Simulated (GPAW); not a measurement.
# PbSe (Clausthalite): optical spectrum from first principles, part 2 of 2

Aim: the dielectric function of PbSe (Clausthalite), and the optical constants that follow from it.

GPAW 26.7.0; DFT, LDA, plane-wave PAW (GPAW data sets), scalar-relativistic, RPA, optical limit.

So far. Step 2 (Ground state): The gap, 0.14 eV, is so small that the occupations stay smeared, and the carriers that the smearing makes get a Drude term.

## 4. Dielectric function, RPA

Transitions between filled and empty bands, summed over the zone, give the optical response, so mesh, band count and broadening shape it.

The induced potential is part of this response.

This step: DFT, LDA, plane-wave PAW (GPAW data sets), scalar-relativistic, RPA, optical limit (GPAW 26.7.0).

The input, df.py:

```python
from gpaw.response.df import DielectricFunction

df = DielectricFunction('full.gpw', frequencies={'type': 'nonlinear', 'domega0': 0.03, 'omega2': 8},
                        ecut=50,
                        eta=0.15,
                        nbands=38,
                        rate=0.05,
                        txt='df.txt')
for direction in ['x', 'z']:
    df.get_dielectric_function(xc='RPA', direction=direction, filename=f'df_{direction}.csv')
```

Command:

```sh
> OMP_NUM_THREADS=1 python df.py
```

Output:

```text
Using integrator: PointIntegrator
NonLinearFrequencyDescriptor(from 0.000 to 49.462 eV, 464 points)
Nonperiodic BCs:  [False False False]
Using integrator: PointIntegrator
NonLinearFrequencyDescriptor(from 0.000 to 49.462 eV, 464 points)
Nonperiodic BCs:  [False False False]
Using integrator: PointIntegrator

Calculating chi0 body with:
    Ground state adapter containing:
    Number of spins: 1
    Number of kpoints: 1000
    Number of irreducible kpoints: 47
    Number of completely occupied states: 9
    Number of partially occupied states: 11

    Linear response parametrization:
    q_c: [0.0, 0.0, 0.0]
    Number of frequency points: 464
    Planewave cutoff: 50.0
    Number of bands: 38
    Number of planewaves: 59
    Broadening (eta): 0.15

Integrating chi0 body.

Symmetries of q_c:
    Direct symmetries (Uq -> q): 48
    Indirect symmetries (TUq -> q): 0
In total 48 allowed symmetries.

47 groups of equivalent kpoints. 95.3% reduction.

Integral kind: spectral function

Calculating chi0 optical extensions with:
    Ground state adapter containing:
    Number of spins: 1
    Number of kpoints: 1000
    Number of irreducible kpoints: 47
    Number of completely occupied states: 9
    Number of partially occupied states: 11

    Linear response parametrization:
    Number of frequency points: 464
    Planewave cutoff: 50.0
    Number of bands: 38
    Number of planewaves: 59
    Broadening (eta): 0.15
Integrating chi0 head and wings.

Symmetries of q_c:
    Direct symmetries (Uq -> q): 48
    Indirect symmetries (TUq -> q): 0
In total 48 allowed symmetries.

47 groups of equivalent kpoints. 95.3% reduction.

Integral kind: spectral function wings

Calculating drude chi0 with:
    Number of frequency points:464
    Plasma frequency decay rate: 0.05 eV

    Ground state adapter containing:
    Number of spins: 1
    Number of kpoints: 1000
    Number of irreducible kpoints: 47
    Number of completely occupied states: 9
    Number of partially occupied states: 11

Symmetries of q_c:
    Direct symmetries (Uq -> q): 48
    Indirect symmetries (TUq -> q): 0
In total 48 allowed symmetries.

47 groups of equivalent kpoints. 95.3% reduction.

Integral kind: intraband
Plasma frequency:
[[0.03-0.j 0.  -0.j 0.  +0.j]
 [0.  -0.j 0.03-0.j 0.  -0.j]
 [0.  -0.j 0.  -0.j 0.03-0.j]]
```

The job ended after 15 s (1 thread of Arm Neoverse V1, shared host; peak memory 0.3 GiB).

Sum at mesh points, not converged in k. The Im ε, E ∥ x or z by photon energy; read off at these points:

photon energy (eV), Im ε, E ∥ x or z and a bar:
```
    0.500        2.4 #
    0.750        2.4 #
    1.000        5.8 ###
    1.250       11.6 ######
    1.500       11.6 ######
    1.750       14.5 ########
    2.000       26.5 ##############
    2.250       54.4 #############################
    2.281       55.7 ##############################
    2.500       33.9 ##################
    2.750       19.9 ##########
    3.000       18.5 ##########
    3.250       18.0 #########
    3.500       16.0 ########
    3.750       11.1 ######
    4.000        6.3 ###
    4.250        5.4 ###
    4.500        5.0 ##
    4.750        3.7 ##
    5.000        3.5 ##
    5.250        3.2 #
    5.500        2.9 #
    5.750        2.5 #
    6.000        2.3 #
    6.250        2.5 #
    6.500        2.3 #
    6.750        2.3 #
    7.000        2.5 #
    7.250        2.2 #
    7.500        2.5 #
    7.750        2.9 #
    8.000        2.9 #
    8.250        2.3 #
    8.500        2.4 #
    8.750        2.1 #
    9.000        1.9 #
    9.250        1.7 #
    9.500        1.5 #
    9.750        1.6 #
   10.000        1.6 #
   10.250        1.3 
   10.500        1.3 
   10.750        1.3 
   11.000        1.2 
   11.250        1.1 
   11.500        1.2 
   11.750        1.1 
   12.000        1.0 
   12.250        1.0 
   12.500        0.9 
   12.750        0.9 
   13.000        1.1 
   13.250        0.9 
   13.500        0.8 
   13.750        0.6
```

Values under 1 per cm are given as 1; sum at mesh points, not converged in k. Table of absorption coefficient, E ∥ x or z by photon energy:

photon energy (eV), log10 absorption coefficient, E ∥ x or z (1/cm) and a bar from the least value:
```
    0.492        4.1 
    1.010        4.8 ##########
    1.486        5.2 #################
    1.985        5.6 #######################
    2.508        6.1 ##############################
    3.018        6.0 ############################
    3.510        6.1 ##############################
    3.980        6.1 ##############################
    4.516        6.1 #############################
    4.981        6.0 #############################
    5.515        6.0 ############################
    6.021        6.0 ############################
    6.494        6.0 ############################
    6.985        6.0 ############################
    7.496        5.9 ###########################
    8.026        6.1 #############################
    8.516        6.1 #############################
    9.023        6.1 #############################
    9.483        6.0 #############################
   10.026        6.1 #############################
   10.519        6.0 ############################
   11.029        6.0 ############################
   11.479        6.0 ############################
   12.023        6.0 ############################
   12.504        6.0 ############################
   13.000        6.0 #############################
   13.512        6.0 #############################
```

Sum at mesh points, not converged in k. Table of loss function −Im 1/ε at q → 0, E ∥ x or z by energy loss; read off at these points:

```
energy loss (eV)  loss function −Im 1/ε at q → 0, E ∥ x or z
           0.500                                     0.00542
           0.750                                     0.00413
           1.000                                     0.00716
           1.250                                      0.0141
           1.500                                      0.0151
           1.750                                      0.0127
           2.000                                      0.0148
           2.250                                      0.0165
           2.500                                      0.0252
           2.750                                      0.0444
           3.000                                      0.0522
           3.250                                      0.0498
           3.500                                      0.0475
           3.750                                      0.0441
           4.000                                      0.0585
           4.250                                      0.0748
           4.500                                      0.0930
           4.750                                       0.104
           5.000                                       0.139
           5.250                                       0.152
           5.500                                       0.187
           5.750                                       0.222
           6.000                                       0.281
           6.250                                       0.297
           6.500                                       0.347
           6.750                                       0.391
           7.000                                       0.350
           7.250                                       0.425
           7.500                                       0.405
           7.750                                       0.334
           8.000                                       0.319
           8.250                                       0.367
           8.500                                       0.355
           8.750                                       0.389
           9.000                                       0.425
           9.250                                       0.449
           9.500                                       0.543
           9.750                                       0.547
          10.000                                       0.487
          10.250                                       0.616
          10.500                                       0.689
          10.750                                       0.688
          11.000                                       0.722
          11.250                                       0.813
          11.403                                       0.902
          11.500                                       0.815
          11.750                                       0.785
          12.000                                       0.891
          12.250                                       0.958
          12.500                                       0.989
          12.750                                        1.10
          13.000                                       0.898
          13.250                                        1.00
          13.500                                       0.985
          13.750                                        1.37
```

Sum at mesh points, not converged in k. The Im ε, E ∥ x or z by photon energy; read off at these points:

```
photon energy (eV)  without local fields  with local fields
             0.500                  2.49               2.41
             0.750                  2.56               2.39
             1.000                  6.24               5.77
             1.250                  12.4               11.6
             1.500                  12.4               11.6
             1.750                  16.2               14.5
             2.000                  30.4               26.5
             2.250                  60.4               54.4
             2.281                  60.8               55.7
             2.500                  34.2               33.9
             2.750                  20.9               19.9
             3.000                  20.1               18.5
             3.250                  19.5               18.0
             3.500                  16.4               16.0
             3.750                  10.8               11.1
             4.000                  6.41               6.33
             4.250                  5.60               5.42
             4.500                  5.13               4.95
             4.750                  3.84               3.75
             5.000                  3.78               3.54
             5.250                  3.35               3.18
             5.500                  3.11               2.86
             5.750                  2.78               2.50
             6.000                  2.73               2.35
             6.250                  2.94               2.51
             6.500                  2.89               2.33
             6.750                  3.04               2.32
             7.000                  3.21               2.48
             7.250                  3.12               2.22
             7.500                  3.67               2.46
             7.750                  4.11               2.91
             8.000                  3.81               2.89
             8.250                  3.05               2.35
             8.500                  3.00               2.41
             8.750                  2.54               2.06
             9.000                  2.50               1.92
             9.250                  2.25               1.72
             9.500                  2.25               1.54
             9.750                  2.37               1.64
            10.000                  1.95               1.63
            10.250                  1.70               1.26
            10.500                  1.76               1.28
            10.750                  1.64               1.28
            11.000                  1.54               1.21
            11.250                  1.24               1.06
            11.500                  1.51               1.19
            11.750                  1.23               1.14
            12.000                  1.13               1.02
            12.250                  1.05              0.986
            12.500                 0.956              0.946
            12.750                 0.980              0.896
            13.000                 0.870               1.07
            13.250                 0.737              0.920
            13.500                 0.578              0.831
            13.750                 0.517              0.596
```

Sum at mesh points, not converged in k. Table of reflectivity at normal incidence, E ∥ x or z by photon energy; read off at these points:

| photon energy (eV) | reflectivity at normal incidence, E ∥ x or z (%) |
| --- | --- |
| 0.500 | 41.3 |
| 0.750 | 43.8 |
| 1.000 | 47.0 |
| 1.250 | 47.8 |
| 1.500 | 47.2 |
| 1.750 | 50.8 |
| 2.000 | 55.8 |
| 2.250 | 65.2 |
| 2.500 | 69.7 |
| 2.750 | 61.5 |
| 3.000 | 56.2 |
| 3.250 | 59.5 |
| 3.500 | 63.4 |
| 3.750 | 69.7 |
| 3.893 | 71.7 |
| 4.000 | 69.2 |
| 4.250 | 65.6 |
| 4.500 | 61.6 |
| 4.750 | 62.4 |
| 5.000 | 56.0 |
| 5.250 | 55.3 |
| 5.500 | 51.4 |
| 5.750 | 48.9 |
| 6.000 | 43.0 |
| 6.250 | 39.4 |
| 6.500 | 35.5 |
| 6.750 | 30.2 |
| 7.000 | 33.0 |
| 7.250 | 27.6 |
| 7.500 | 23.9 |
| 7.750 | 28.1 |
| 8.000 | 31.7 |
| 8.250 | 32.9 |
| 8.500 | 33.4 |
| 8.641 | 35.1 |
| 8.750 | 34.8 |
| 9.000 | 33.6 |
| 9.250 | 34.8 |
| 9.500 | 30.9 |
| 9.750 | 28.1 |
| 10.000 | 33.3 |
| 10.096 | 35.0 |
| 10.250 | 33.0 |
| 10.500 | 27.7 |
| 10.750 | 27.6 |
| 11.000 | 27.9 |
| 11.250 | 28.2 |
| 11.500 | 21.8 |
| 11.750 | 26.7 |
| 12.000 | 25.6 |
| 12.250 | 23.6 |
| 12.500 | 24.2 |
| 12.750 | 20.2 |
| 13.000 | 22.6 |
| 13.250 | 24.9 |
| 13.500 | 30.3 |
| 13.599 | 32.9 |
| 13.750 | 31.5 |

From ε follow the optical constants at some laser and lamp lines:

| wavelength (nm) | n | k | R (%) | 1/α |
| --- | --- | --- | --- | --- |
| 1550 | 4.97 | 0.270 | 44.4 | 457 nm |
| 1064 | 5.31 | 0.967 | 47.9 | 87 nm |
| 800 | 5.20 | 1.142 | 47.7 | 56 nm |
| 633 | 6.03 | 2.039 | 55.0 | 25 nm |
| 405 | 2.80 | 3.428 | 57.2 | 9.4 nm |
| 365 | 2.38 | 3.629 | 61.3 | 8.0 nm |
| 308 | 1.04 | 2.997 | 68.4 | 8.2 nm |

A polished face would reflect 64 % of daylight and look faintly green (CIE x = 0.301, y = 0.338 under D65).

## 5. Summary of results

In words: At this level (LDA, RPA) PbSe is a semimetal or has a tiny gap, with few carriers whose number hangs on mesh and smearing,. The mesh is too coarse to trust the carriers' weight, the reflectivity or the colour to better than tens of per cent. A polished face would reflect 64 % of daylight and look faintly green (CIE x = 0.301, y = 0.338 under D65). The carriers' damping of 0.05 eV is typed, not computed; it shapes the response at the lowest energies. Spin-orbit coupling is left out although heavy atoms are present. The gap is so small that the smearing puts carriers across it; at a true gap they would be absent, and excitons are missing too. GPAW's carrier term has the form −ωp²/(ω + i·rate)², which damps like twice the rate and fails at low energy, so the curves leave the lowest energies out. The sum runs over mesh points 0.18 Å⁻¹ apart with no interpolation, so peaks are partly noise of the mesh, and the Drude plasma energy, a sum over the Fermi surface, isn't converged.

[Machine, clock and banner lines and Python warnings are left out of the logs.]

[Logs are printed without paths, hosts, clocks, repeated set-up lines and the standing remarks that a program may print on its own settings, such as how far it seeks lower states.]

[Hosts, paths, dates, database ids (printed as entryN), source tags and the programs' standing remarks are cut or masked in the printed files.]
